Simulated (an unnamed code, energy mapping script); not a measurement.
Entries from a set of simulations; values are calculated unless marked as measured.

## MnPt: J from the energies of magnetic orders

The structure is tetragonal, space group P4/mmm (No. 123). Conventional cell: a = 2.830 Å, b = 2.830 Å, c = 3.660 Å, α = 90.00°, β = 90.00°, γ = 90.00°. Mn has 8 Pt at 2.71 Å and 4 Mn at 2.83 Å nearest. Pt has 8 Mn at 2.71 Å and 4 Pt at 2.83 Å nearest. Farther neighbours are not listed.

```yaml
method: PBEsol (and 1 further level or step)
program: the unnamed code and energy mapping script 1
settings_of_one_run: cutoff 420 eV, 12×11×11 k-mesh, Fermi-Dirac occupations, smearing width 0.1 eV, collinear spin, starting moments 3.5 -3.5 0 0 μB
notes: In doubt: warnings of the run leave room for a lower electronic state (unnamed code), so energies may not be the lowest and differences between runs may mislead. Level: PBEsol. The state is antiferromagnetic; only a few collinear orders were tried. Couplings are for E = −Σ J e·e over ordered pairs of unit vectors. Every order is gapless on its mesh at this level. In a metal exchange reaches farther, and a short model of fixed moments is less apt.
lowest_order_tried: compensated +− in cell C
largest_fitted_value_a_combination_of_shells_mn_mn_at_2p83_a: -35.6 meV
ordering_temperature_mean_field: 1551 K
heat_capacity_peak_monte_carlo: 1012 K
```

Of the orders tried, MnPt prefers the order “compensated +− in cell C” under PBEsol, with 4 of 4 neighbours at 2.83 Å, 0 of 2 neighbours at 3.66 Å and 0 of 4 neighbours at 4.00 Å opposed, and the heat capacity of the fitted model peaks near 1012 K (Monte Carlo, classical spins). The largest fitted value is -36 meV, at 2.83 Å. It is a combination of shells that these orders cannot split, so neither its size nor its sign can be laid on that pair alone.

## MnPt: J from the energies of magnetic orders

The structure is tetragonal, space group P4/mmm (No. 123). The conventional cell has a = 2.830 Å, b = 2.830 Å, c = 3.660 Å, α = 90.00°, β = 90.00°, γ = 90.00°. Mn has 8 Pt at 2.71 Å and 4 Mn at 2.83 Å nearest. Pt has 8 Mn at 2.71 Å and 4 Pt at 2.83 Å nearest. Farther neighbours are not listed.

```yaml
method: PBE (and 3 further levels or steps)
program: the unnamed code and energy mapping script 1
settings_of_one_run: cutoff 420 eV, 12×11×11 k-mesh, Fermi-Dirac occupations, smearing width 0.1 eV, collinear spin, starting moments 3.5 -3.5 0 0 μB
notes: In doubt: warnings of the run leave room for a lower electronic state (unnamed code), so energies may not be the lowest and differences between runs may mislead. Level: PBE. The state is antiferromagnetic; only a few collinear orders were tried. Couplings are for E = −Σ J e·e over ordered pairs of unit vectors. Every order is gapless on its mesh at this level. In a metal exchange reaches farther, and a short model of fixed moments is less apt.
lowest_order_tried: compensated +− in cell C
largest_fitted_value_a_combination_of_shells_mn_mn_at_2p83_a: -34.8 meV
ordering_temperature_mean_field: 1517 K
heat_capacity_peak_monte_carlo: 973 K
```

Of the orders tried, MnPt prefers the order “compensated +− in cell C” under PBE, with 4 of 4 neighbours at 2.83 Å, 0 of 2 neighbours at 3.66 Å and 0 of 4 neighbours at 4.00 Å opposed, and the heat capacity of the fitted model peaks near 973 K (Monte Carlo, classical spins). The coupling at 2.83 Å is 0.98 times that of the first set, at 1.0 times the wall time. The largest fitted value is -35 meV, at 2.83 Å. It is a combination of shells that these orders cannot split, so neither its size nor its sign can be laid on that pair alone.

### MnPt: J from the energies of magnetic orders

Symmetry: P4/mmm, No. 123, tetragonal system. Conventional cell: a = 2.830 Å, b = 2.830 Å, c = 3.660 Å, α = 90.00°, β = 90.00°, γ = 90.00°. Nearest to Mn lie 8 Pt at 2.71 Å and 4 Mn at 2.83 Å. Nearest to Pt lie 8 Mn at 2.71 Å and 4 Pt at 2.83 Å. Farther neighbours are not listed.

```xyz
4
Lattice="0.0000 0.0000 -3.6600 2.8300 2.8300 0.0000 2.8300 -2.8300 0.0000" Properties=species:S:1:pos:R:3 pbc="T T T"
Mn    0.0000    0.0000    0.0000
Mn    2.8300    0.0000    0.0000
Pt    1.4150    1.4150   -1.8300
Pt    1.4150   -1.4150   -1.8300
```

```yaml
method: LDA (and 3 further levels or steps)
program: the unnamed code and energy mapping script 1
settings_of_one_run: cutoff 420 eV, 12×11×11 k-mesh, Fermi-Dirac occupations, smearing width 0.1 eV, collinear spin, starting moments 3.5 -3.5 0 0 μB
notes: In doubt: warnings of the run leave room for a lower electronic state (unnamed code), so energies may not be the lowest and differences between runs may mislead. Level: LDA. The state is antiferromagnetic; only a few collinear orders were tried. Couplings are for E = −Σ J e·e over ordered pairs of unit vectors. Every order is gapless on its mesh at this level. In a metal exchange reaches farther, and a short model of fixed moments is less apt. The classical value and the one scaled by (S+1)/S differ by a factor of 1.5, so closeness of either to the measured temperature is partly a matter of convention.
lowest_order_tried: compensated +− in cell C
largest_fitted_value_a_combination_of_shells_mn_mn_at_2p83_a: -36.7 meV
ordering_temperature_mean_field: 1548 K
heat_capacity_peak_monte_carlo: 988 K
```

Of the orders tried, MnPt prefers the order “compensated +− in cell C” under LDA, with 4 of 4 neighbours at 2.83 Å, 0 of 2 neighbours at 3.66 Å and 0 of 4 neighbours at 4.00 Å opposed, and the heat capacity of the fitted model peaks near 988 K (Monte Carlo, classical spins). The coupling at 2.83 Å is 1.0 times that of the first set, at 1.0 times the wall time. The largest fitted value is -37 meV, at 2.83 Å. It is a combination of shells that these orders cannot split, so neither its size nor its sign can be laid on that pair alone.

Measured cost of this study's runs, whether or not they are used above (unnamed code, SCF, MnPt, cutoff 420 eV), all on 1 × NVIDIA GB200 (shared by up to 2 runs) with 8 threads of Arm Neoverse V2, shared host:

| level | atoms | k-mesh | runs | wall time |
| --- | --- | --- | --- | --- |
| PBEsol, spin-polarised | 4 | 15×15×6 to 12×12×12 | 10 | 2.6 to 5.5 s each |
| PBEsol, spin-polarised | 6 | 15×15×4 | 2 | 3.4 to 3.5 s each |
| LDA, spin-polarised | 4 | 15×15×6 to 12×12×12 | 10 | 2.5 to 5.3 s each |
| LDA, spin-polarised | 6 | 15×15×4 | 2 | 3.2 to 3.7 s each |
| PBE, spin-polarised | 4 | 15×15×6 to 12×12×12 | 10 | 2.5 to 6.4 s each |
| PBE, spin-polarised | 6 | 15×15×4 | 2 | 3.4 to 3.5 s each |

[Logs and program files are shortened in this print: banners, set-up blocks, solver, clock and traceback lines can be left out without a mark of their own.]

[Logs are printed without paths, hosts, clocks, repeated set-up lines and the standing remarks that a program may print on its own settings, such as how far it seeks lower states.]

[Hosts, paths, dates, database ids (printed as entryN), source tags and the programs' standing remarks are cut or masked in the printed files.]

[Where a cell is said to come from a database of computed structures, the database is the Materials Project.]
